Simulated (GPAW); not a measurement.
LiCl (Fm-3m), treated twice.

```
Li Cl
1.0
     0.00000    2.57150    2.57150
     2.57150    0.00000    2.57150
     2.57150    2.57150    0.00000
Li Cl
1 1
Cartesian
  0.0000 0.0000 0.0000
  2.5715 2.5715 2.5715
```

The cell and positions come from the Crystallography Open Database and are kept as given unless a step says otherwise.

The first (GPAW, G0W0 on LDA, PAW, 6×6×6 mesh, 178 bands, screening to 175 eV, Godby-Needs plasmon pole) moved the gap on the mesh from 5.94 eV to 8.69 eV.

**Question.** What gap does the second give (GPAW, G0W0 on LDA, PAW, 6×6×6 mesh, 178 bands, screening to 175 eV, full frequency, Hilbert transform)?

8.74 eV, that is +0.05 eV from the first. These two treatments agree here; that need not hold for other pole counts or grids.

These stock PAW sets were not made for GW.

In the G0W0 run levels were corrected at 1 k point alone, so a gap called «on the mesh» is the least over those, and an edge elsewhere would be missed.

Measured cost of this study's runs, whether or not they are used above (GPAW, LDA, LiCl, 2 atoms, k-mesh 6×6×6, cutoff 600 eV), all on 4 MPI ranks of Arm Neoverse V1, shared host:

| run | bands | screening cutoff | frequencies | wall time |
| --- | --- | --- | --- | --- |
| states at fixed density | 188 | – | – | 12 s |
| G0W0 | 178 | 175 eV | plasmon pole | 2 min |
| G0W0 | 178 | 175 eV | full frequency | 3.3 min |

Each time is that of one step. Some steps read the files of earlier runs, which need not all be listed here.

[Paths, hosts, dates, memory and timing lines, banners, echoed tables and standing remarks are left out of the program output.]

[Logs are printed without paths, hosts, clocks, repeated set-up lines and the standing remarks that a program may print on its own settings, such as how far it seeks lower states.]

[Runs of the session that timed out or met a known fault of the program may be left out.]

[Hosts, paths, dates, database ids (printed as entryN), source tags and the programs' standing remarks are cut or masked in the printed files.]
